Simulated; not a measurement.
# Monolayer LaGeI: surface electronic structure, part 2 of 5

Aim: the bands that angle-resolved photoemission would see on monolayer LaGeI, and the vacuum level.

DFT, PBEsol+U, plane-wave PAW, default files, scalar-relativistic (the session's first sound run).

So far, work function, upper face (eV): step 3 (relaxing the atoms) 4.21.

## Step 4: Bands by layer

The main run: bands along the zone's path, the projected DOS and the planar potential.

Input file input.yaml:

```yaml
crystal:
  lattice:
    - [4.4055501738, 0.0, 0.0]
    - [-2.2027750869, 3.8153183682, 0.0]
    - [0.0, 0.0, 23.3359135679]
  atoms:
    - { symbol: I, position: [0.3333333333, 0.6666666667, 0.6737205424] }
    - { symbol: La, position: [0.0, 0.0, 0.5860321142] }
    - { symbol: Ge, position: [0.6666666667, 0.3333333333, 0.5044967765] }
    - { symbol: Ge, position: [0.3333333333, 0.6666666667, 0.4955032235] }
    - { symbol: La, position: [0.0, 0.0, 0.4139678858] }
    - { symbol: I, position: [0.6666666667, 0.3333333333, 0.3262794576] }
kpoints:
  mp_grid: { grid: [12, 12, 1] }
scf:
  occupations: { method: fermi_dirac, width: 0.05 }
  n_extra_bands: 12
hamiltonian:
  xc: pbesol
  pseudopotentials: { kind: paw }
  hubbard: [{ species: La, l: f, u_eff: 6 }]
output:
  forces: true
  write_potential: true
  volumetric_format: []
  efg: { contact_densities: true }
  dos:
    projected: true
    de: 0.05
    e_range: [-30, 12]
    method: { smearing: { sigma: 0.15, scheme: gaussian } }
  eigenstates:
    kpoints:
      - [0.33333333, 0.33333333, 0.0]
      - [0.31666667, 0.31666667, 0.0]
      - [0.3, 0.3, 0.0]
      - [0.28333333, 0.28333333, 0.0]
      - [0.26666667, 0.26666667, 0.0]
      - [0.25, 0.25, 0.0]
      # [... 40 more points ...]
      - [0.36666667, 0.26666667, 0.0]
      - [0.35, 0.3, 0.0]
    e_range: [-8.0, 4.0]
    unfold:
      supercell_matrix: [[1, 0, 0], [0, 1, 0], [0, 0, 1]]
      layers:
        axis: 3
        edges: [0.154869, 0.435263, 0.435363, 0.564637, 0.564737, 0.84513]
```

On the command line:

```console
> dft run input.yaml --threads 4 --pin off --max-ram 12288MiB --backend cpu --events-out ev --progress --plain --runs-dir out
```

Numbers of over 12 decimals in the logs are rounded to 6 here.

The log of the run:

```text
[...]
I, La: output.efg is read without spin–orbit coupling, which moves field gradients at and beside such atoms by some per cent and up to a factor of two; PAW files take it under magnetization.noncollinear and magnetization.spin_orbit
[...]
Crystal: 6 atoms, lattice volume = 392.243 Å³
Basis set: ecut = 420 eV, 7727 PW (Γ), exchange–correlation on 60×60×320 points (8 copies of the dense FFT grid, shifted against one another)
Bands: 54, of which v1, the nominal top of the filled ones, is band 42 counted from 1 (41 counted from 0)
Symmetry: 12 space group operations
[...]
k-points: 19 of 144
[...]
SCF iter   1: F=—  HF=-35701.491008 eV  |F-HF|=—  |Δ(HF+E_count)|=         —  Δρ=1.53e-2  dr2=6.40e0  ethr=3.10e-3  ⟨swp⟩=10.7  Hψ=4397  notcnv=0  defer=20
[...]
SCF iter   9: F=-35700.326472 eV  HF=-35700.326472 eV  |F-HF|=5.22e-8  |Δ(HF+E_count)|=   1.22e-7  Δρ=4.91e-6  dr2=9.49e-8  ethr=1.19e-10  ⟨swp⟩=32.5  Hψ=11830  notcnv=0
SCF 1 converged in 9 iterations: F = -35700.326472 eV  dr2 = 9.49e-8
[...]
SCF converged after 9 iterations
Free energy (F): -35700.326472 eV
[...]
Internal energy: -35700.308935 eV  (E = F + TS)
E sigma→0 (E₀):  -35700.317703 eV
Entropy (-TS):   -0.017537 eV (-2.923 meV/atom)
Fermi energy:    2.471689 eV
[...]
--- Forces (eV/Å), atoms counted from 1 ---
  atom   1  I     -0.00000000     0.00000000     0.10313435
  atom   2  La     0.00000000     0.00000000     0.06492435
  atom   3  Ge     0.00000000     0.00000000     0.00763467
  atom   4  Ge     0.00000000     0.00000000    -0.00763467
  atom   5  La    -0.00000000     0.00000000    -0.06492435
  atom   6  I     -0.00000000     0.00000000    -0.10313435
  max |Σ_I F_I| component: 3.70e-17 eV/Å
--- PAW observables at the nuclei: V_zz in 10²¹ V/m², potentials from the cell's mean, atoms counted from 1 ---
  atom   1  I  V_zz =    -0.785117   η = 0.0000   by run symmetry: allowed
            electrostatic potential = -8881.940335 V   contact ρ = 1601676.192896 e/Å³
  atom   2  La V_zz =    -2.291303   η = 0.0000   by run symmetry: allowed
            electrostatic potential = -9864.572414 V   contact ρ = 2244023.852669 e/Å³
  atom   3  Ge V_zz =   -10.305202   η = 0.0000   by run symmetry: allowed
            electrostatic potential = -4315.306961 V   contact ρ = 209857.542478 e/Å³
  atom   4  Ge V_zz =   -10.305202   η = 0.0000   by run symmetry: allowed
            electrostatic potential = -4315.306961 V   contact ρ = 209857.542478 e/Å³
  atom   5  La V_zz =    -2.291303   η = 0.0000   by run symmetry: allowed
            electrostatic potential = -9864.572414 V   contact ρ = 2244023.852669 e/Å³
  atom   6  I  V_zz =    -0.785117   η = 0.0000   by run symmetry: allowed
            electrostatic potential = -8881.940335 V   contact ρ = 1601676.192896 e/Å³
--- Band table (eV; the first three rows and the last of 19) ---
  k-point 0: bands = [... 38 lower, 0.0350, 0.0350, 0.2535, 2.1579, 2.2345, 2.2345, 3.5406, 3.5406, ... 8 higher]
  k-point 1: bands = [... 38 lower, -0.0964, -0.0243, 0.7563, 1.9923, 2.4479, 2.5074, 3.2508, 3.5770, ... 8 higher]
  k-point 2: bands = [... 38 lower, -0.3260, 0.0872, 1.1991, 2.0021, 2.6102, 2.9449, 3.4052, 3.7198, ... 8 higher]
  k-point 18: bands = [... 38 lower, -0.9973, 0.6031, 0.6031, 3.3329, 3.3329, 3.8639, 4.7830, 4.7830, ... 8 higher]
Occupation matrices written to <dir>
```

Wall time 16 s (4 threads of AMD EPYC 9R14 (Zen 4), shared host); peak memory 1.9 GiB; 59 s of CPU time.

Numbers from this step:

```
free energy                                    : -35700.3265 eV
energy at zero smearing                        : -35700.3177 eV
zero of energy                                 : Fermi level
share of occupied states in no projected shell : 0.0022 of the occupied states in the window
DOS at the Fermi level                         : 1.966 states/eV/cell
```

A(k,E), total over k along the path and E. Zero: Fermi level.

Ten even steps from '_' (0.0 eV⁻¹) to '@' (6.6 eV⁻¹), each cell a mean:
```
--::::--==****++****++++**++==++++++==++==--++++++==--------
**++++++++====++++**##++==++##**++====--++**++======++--==**
..----....::==--::--==******==------==**++--::::::::--==--..
::..__::::::::++==::::::--::::::==++==::....::::::::::::----
==--..______....====--------------::::::::..____________..==
__..--==::..____..----..__..::==--::..__________________..__
______..::==--::::::--******==::..____________________::____
____________::==--::::::....::::::::::______________::______
________..::::....::__________..::::------::....::::________
::::::::..__________::..____::..______..::--====--::::::::::
::::::::::............--==--..............::::::::::::::::::
________......::::==++**++**++==----::::::......____________
....::::--++**##%%@@@@@@@@@@@@@@**++++++++++++++++--::......
%%@@@@%%##++==**++--::--==--::--**%%##******++++**%%@@@@@@%%
****++++**%%%%++--::::--::----::::==******++++====----++****
::::----::..____..::--::..::----::..____..::--======----::::
__________________::..........::____________________________
________________..______________::__________________________
______________....________________..________________________
____________....____________________..______________________
__________....________________________..____________________
________....____________________________..__________________
```
Columns: k along the path (Å⁻¹) from 0 to 2.25; rows upwards: E (eV) from -7.7 to 2.97.

A(k,E), top over k along the path and E. Zero: Fermi level.

Ten even steps from '_' (0.01 eV⁻¹) to '@' (2.92 eV⁻¹), each cell a mean:
```
::::::::--++++==++++==++++++========--==--::--====----::--::
++====--------====++**==--==**++==------====----------::--++
..::::..__..--::::::--++++++--::::::--====::......::::--::__
..____..::::::--::::..::::::::::----::..................::::
::::..________..::::::::::::::::..........________________::
____..::..________....______..::....____________________..__
________..............::::::....____________________________
______________..........__............______________________
__________....______________________........________________
........__________________________________..::::............
....................__..::..__....________..................
__________........::--==--==----::::::......________________
......::--==******%%@@%%%%%%%%%%**++======++++==++==::......
@@@@@@%%##++==++++--::::::::::--**##**++++++++++**##@@@@@@@@
##**++++++####++--::::::::::::::::==++**++==----------++**##
......::..______..::::........::....____..::--====----::....
____________________________________________________________
____________________________________________________________
____________________________________________________________
____________________________________________________________
____________________________________________________________
____________________________________________________________
```
Columns: k along the path (Å⁻¹) from 0 to 2.25; rows upwards: E (eV) from -7.7 to 2.97.

A(k,E), middle over k along the path and E. Zero: Fermi level.

Ten even steps from '0' (0.01 eV⁻¹) to '9' (2.64 eV⁻¹), each cell a mean:
```
111334323323332333343245432222
544333333343234332323543444335
132102421224442223355211123431
310111254211211234421111222333
542000015432223344222100000015
025531001441113653100000000020
000146533359996320000000000300
000001465332222223200000013000
000023213410000344454321330000
443310000141014311123466433444
444332111114542111112344444444
000011112356665432222110000000
000111234434543332111111100000
111122221112531124443221233211
011124421013032001122344321110
333320001242114310000000112333
100000000310001400000000000001
000000003100000040000000000000
000000032000000013000000000000
000000320000000001400000000000
000003200000000000141000000000
000042000000000000014200000000
```
Columns: k along the path (Å⁻¹) from 0 to 2.25; rows upwards: E (eV) from -7.7 to 2.97.

Peaks of A(k,E) at the labelled points: for each region the eleven nearest the zero at most, each over 6 % of that point's highest, and the highest may be left out; weight and spread sum the levels within three half widths or 0.3 eV, so near peaks share levels. Peaks of the spectral function, the first 40 of 81 rows:

| point | weight on | E (eV) | A (1/eV) | weight near the peak | rms spread of levels (eV) |
| --- | --- | --- | --- | --- | --- |
| K | total | -4.72 | 3.452 | 1 | 0 |
| K | total | -4.1 | 7.095 | 3 | 0.13 |
| K | total | -3.82 | 5.061 | 5 | 0.238 |
| K | total | -3.54 | 8.818 | 4 | 0.13 |
| K | total | -1.86 | 6.402 | 2 | 0 |
| K | total | 0.86 | 6.563 | 2 | 0 |
| K | total | 1.4 | 3.541 | 1 | 0 |
| K | total | 2.32 | 8.533 | 3 | 0.041 |
| K | top | -4.72 | 0.634 | 0.159 | 0 |
| K | top | -4.1 | 3.419 | 1.467 | 0.131 |
| K | top | -3.82 | 2.43 | 2.431 | 0.238 |
| K | top | -3.56 | 4.036 | 1.828 | 0.13 |
| K | top | -1.86 | 1.161 | 0.357 | 0 |
| K | top | 0.86 | 1.649 | 0.499 | 0 |
| K | top | 1.4 | 1.007 | 0.283 | 0 |
| K | top | 2.34 | 2.808 | 0.999 | 0.042 |
| K | middle | -4.72 | 2.184 | 0.682 | 0 |
| K | middle | -4.1 | 0.255 | 0.065 | 0.119 |
| K | middle | -3.48 | 0.979 | 0.327 | 0.039 |
| K | middle | -1.86 | 4.073 | 1.284 | 0 |
| K | middle | 0.86 | 3.26 | 1.001 | 0 |
| K | middle | 1.4 | 1.525 | 0.433 | 0 |
| K | middle | 2.32 | 2.96 | 1.001 | 0.036 |
| Γ | total | -3.9 | 3.644 | 1 | 0 |
| Γ | total | -3.46 | 4.55 | 3 | 0.123 |
| Γ | total | -3.22 | 7.893 | 5 | 0.187 |
| Γ | total | -2.98 | 7.773 | 4 | 0.121 |
| Γ | total | -2.44 | 7.305 | 3 | 0.103 |
| Γ | total | -2.24 | 4.609 | 3 | 0.103 |
| Γ | total | -0.26 | 8.638 | 3 | 0.036 |
| Γ | total | 1.06 | 6.583 | 2 | 0 |
| Γ | total | 1.8 | 4.848 | 4 | 0.111 |
| Γ | total | 2.04 | 9.639 | 4 | 0.111 |
| Γ | total | 2.98 | 11.04 | 4 | 0.044 |
| Γ | top | -4.78 | 1.089 | 0.329 | 0 |
| Γ | top | -3.9 | 1.665 | 0.486 | 0 |
| Γ | top | -3.2 | 2.59 | 1.708 | 0.152 |
| Γ | top | -2.98 | 3.467 | 1.597 | 0.118 |
| Γ | top | -2.44 | 1.807 | 0.712 | 0.103 |
| Γ | top | -2.24 | 1.122 | 0.712 | 0.103 |

The DOS has structure finer than the step of the table below, so its rows give means over 2 eV, whole bins alone (the curve runs from -26.6 to 2.73 eV). Peaks (eV: height): total -24.5: 53.3, -17.1: 24.9, -13.3: 12.7, -3.9: 10.4; I 5p -3.4: 7.44, -2.4: 1.41; Ge 4p -3.9: 1.80, -3.3: 1.37, -2.3: 2.24, -1.3: 1.17; La 5d -3.9: 1.45, -1.2: 1.50, 1.1: 3.14, 2.5: 5.38; Ge 4s -9.8: 1.08, -8.2: 0.805, -7.6: 0.481, -6.9: 0.408.

* holds the states left over by the projection beside any projected weight of its own. The DOS by E, zero at the Fermi level; means over each step; 7 of 11 lines; values in states/eV/cell:

| E (eV) | total | I 5p | Ge 4p | La 5d | Ge 4s | La 6s | La 6p* |
| --- | --- | --- | --- | --- | --- | --- | --- |
| -24 | 10.00 | 3.4e-5 | 0.00333 | 0.00219 | 0.00142 | 5.0e-4 | 0 |
| -22 | 0 | 0 | 0 | 0 | 0 | 0 | 0 |
| -20 | 0 | 0 | 0 | 0 | 0 | 0 | 0 |
| -18 | 4.85 | 0.0356 | 0.106 | 0.0187 | 0.0299 | 0.0191 | 0 |
| -16 | 1.15 | 0.00652 | 0.0106 | 0.00282 | 5.6e-4 | 0.00207 | 0 |
| -14 | 1.98 | 9.0e-4 | 0.00163 | 0.0791 | 7.9e-4 | 0.0670 | 0.0686 |
| -12 | 0.0551 | 6.7e-5 | 7.5e-4 | 0.00180 | 0.0212 | 0.00558 | 0.00291 |
| -10 | 0.968 | 7.3e-4 | 0.129 | 0.100 | 0.610 | 0.0647 | 0.0552 |
| -8 | 0.640 | 0.00147 | 0.180 | 0.0805 | 0.345 | 0.0108 | 0.0161 |
| -6 | 0.309 | 0.00224 | 0.0968 | 0.0399 | 0.162 | 0.00227 | 0.00336 |
| -4 | 6.60 | 4.46 | 0.898 | 0.809 | 0.0631 | 0.226 | 0.0952 |
| -2 | 2.62 | 0.618 | 1.07 | 0.715 | 0.0953 | 0.0232 | 0.0666 |
| 0 | 1.83 | 0.133 | 0.423 | 1.02 | 0.123 | 0.0172 | 0.0587 |

Simulated valence spectra by photon energy, shown to 13 eV, since a deeper line would dwarf them at some energies; the 100 % can be that line's tail at the edge; this run's widths, added to any smearing of the DOS itself: Gaussian 0.6 eV, Lorentzian 0.2 eV plus 0.05 an eV of depth. Intensity against binding energy, zero at the Fermi level; values in % of the maximum within 13 eV:

| binding energy (eV) | 21.2 eV | 40.8 eV | 1486.7 eV | 5950 eV | 9251.7 eV |
| --- | --- | --- | --- | --- | --- |
| -1.0 | 1.16 | 1.60 | 1.58 | 1.25 | 1.25 |
| -0.5 | 2.58 | 3.49 | 2.86 | 2.04 | 1.97 |
| 0.0 | 9.68 | 13.2 | 9.16 | 5.73 | 5.26 |
| 0.5 | 19.3 | 26.2 | 18.3 | 11.5 | 10.6 |
| 1.0 | 24.9 | 32.6 | 24.2 | 15.6 | 14.5 |
| 1.5 | 26.5 | 32.8 | 26.0 | 17.3 | 16.0 |
| 2.0 | 25.2 | 27.4 | 25.8 | 19.0 | 17.9 |
| 2.5 | 34.3 | 34.7 | 35.3 | 31.0 | 30.2 |
| 3.0 | 67.8 | 67.9 | 68.0 | 67.0 | 66.6 |
| 3.5 | 99.4 | 99.3 | 99.3 | 99.3 | 99.3 |
| 4.0 | 83.0 | 83.4 | 83.7 | 83.3 | 83.5 |
| 4.5 | 43.5 | 44.2 | 45.4 | 44.9 | 45.3 |
| 5.0 | 14.8 | 15.7 | 17.3 | 17.0 | 17.4 |
| 5.5 | 5.79 | 6.94 | 8.62 | 8.67 | 9.18 |
| 6.0 | 3.68 | 5.06 | 7.10 | 7.30 | 7.95 |
| 6.5 | 3.00 | 4.62 | 7.08 | 7.42 | 8.22 |
| 7.0 | 2.86 | 4.81 | 7.89 | 8.41 | 9.44 |
| 7.5 | 2.98 | 5.34 | 9.22 | 10.0 | 11.3 |
| 8.0 | 3.16 | 5.95 | 10.6 | 11.7 | 13.3 |
| 8.5 | 2.69 | 5.42 | 9.74 | 10.8 | 12.4 |
| 9.0 | 2.19 | 4.92 | 8.93 | 10.1 | 11.6 |
| 9.5 | 2.65 | 6.32 | 11.9 | 13.9 | 16.1 |
| 10.0 | 2.73 | 7.07 | 14.0 | 16.8 | 19.6 |
| 10.5 | 1.95 | 6.18 | 13.0 | 16.0 | 18.9 |
| 11.0 | 1.09 | 4.81 | 10.4 | 13.2 | 15.7 |
| 11.5 | - | 4.01 | 8.56 | 11.2 | 13.7 |
| 12.0 | - | 4.53 | 10.5 | 14.8 | 18.5 |
| 12.5 | - | 6.96 | 19.3 | 29.6 | 38.1 |

Maxima picked by a test of local sharpness, so broad peaks and shoulders can be missing; peaks within 0.45 eV of a curve's cut are left out. Valence peaks, by row:

| photon energy (eV) | binding energy (eV) | height (% of the maximum within 13 eV) | main shell | its share (%) |
| --- | --- | --- | --- | --- |
| 21.2 | 3.55 | 100 | I 5p | 79.02 |
| 21.2 | 1.3 | 27.32 | La 5d | 65.31 |
| 40.8 | 24.45 | 48.75 | Ge 3d | 97.43 |
| 40.8 | 17.15 | 169.5 | La 5p | 98.54 |
| 40.8 | 13.35 | 14.72 | I 5s | 52.42 |
| 40.8 | 9.9 | 7.102 | La 5d | 37.54 |
| 40.8 | 3.55 | 100 | I 5p | 72.05 |
| 40.8 | 1.25 | 34.8 | La 5d | 75.34 |
| 1487 | 24.45 | 231.5 | Ge 3d | 99.43 |
| 1487 | 17.15 | 171.4 | La 5p | 96.2 |
| 1487 | 13.3 | 47.87 | I 5s | 85.64 |
| 1487 | 10 | 14.05 | Ge 4s | 61.82 |
| 1487 | 8.1 | 10.7 | Ge 4s | 56.46 |
| 1487 | 3.55 | 100 | I 5p | 79.28 |
| 1487 | 1.35 | 26.69 | La 5d | 44.05 |
| 5950 | 24.45 | 25.82 | Ge 3d | 93.67 |
| 5950 | 17.15 | 209.9 | La 5p | 97.46 |
| 5950 | 13.3 | 77.33 | I 5s | 91.62 |
| 5950 | 10.1 | 16.87 | Ge 4s | 71.23 |
| 5950 | 8.1 | 11.81 | Ge 4s | 71.21 |
| 5950 | 3.55 | 100 | I 5p | 88.18 |
| 5950 | 1.35 | 17.55 | I 5p | 30.33 |
| 9252 | 24.45 | 13.73 | Ge 3d | 87.16 |
| 9252 | 17.15 | 221.6 | La 5p | 97.17 |
| 9252 | 13.3 | 101 | I 5s | 93.28 |
| 9252 | 10.1 | 19.72 | Ge 4s | 72.75 |
| 9252 | 8.15 | 13.46 | Ge 4s | 74.57 |
| 9252 | 3.55 | 100 | I 5p | 89.13 |
| 9252 | 1.35 | 16.29 | I 5p | 33.02 |

From the Fermi level. The planar mean, electrostatic potential by z:

| z (Å) | planar mean, electrostatic potential (eV) |
| --- | --- |
| 0.0 | 4.21 |
| 0.5 | 4.21 |
| 1.0 | 4.21 |
| 1.5 | 4.21 |
| 2.0 | 4.21 |
| 2.5 | 4.21 |
| 3.0 | 4.21 |
| 3.5 | 4.21 |
| 4.0 | 4.21 |
| 4.5 | 4.21 |
| 5.0 | 4.19 |
| 5.5 | 4.12 |
| 6.0 | 3.82 |
| 6.5 | 2.41 |
| 7.0 | -1.12 |
| 7.5 | -1.50 |
| 8.0 | -2.60 |
| 8.5 | -2.59 |
| 9.0 | -5.51 |
| 9.5 | -8.50 |
| 10.0 | -7.87 |
| 10.5 | -3.70 |
| 11.0 | -5.35 |
| 11.5 | -10.2 |
| 12.0 | -9.03 |
| 12.5 | -3.79 |
| 13.0 | -5.21 |
| 13.5 | -8.34 |
| 14.0 | -8.20 |
| 14.5 | -3.83 |
| 15.0 | -2.83 |
| 15.5 | -2.07 |
| 16.0 | -1.58 |
| 16.5 | -0.0844 |
| 17.0 | 3.12 |
| 17.5 | 3.98 |
| 18.0 | 4.16 |
| 18.5 | 4.20 |
| 19.0 | 4.21 |
| 19.5 | 4.21 |
| 20.0 | 4.21 |
| 20.5 | 4.21 |
| 21.0 | 4.21 |
| 21.5 | 4.21 |
| 22.0 | 4.21 |
| 22.5 | 4.21 |
| 23.0 | 4.21 |

[end of part 2 of 5]

[Logs are printed without paths, hosts, clocks, repeated set-up lines and the standing remarks that a program may print on its own settings, such as how far it seeks lower states.]

[Hosts, paths, dates, database ids (printed as entryN), source tags and the programs' standing remarks are cut or masked in the printed files.]

[Maps of the electrostatic potential energy from the program leave out the sawtooth potential of an applied field or a dipole correction, so their vacuum need not be flat; work functions include it.]
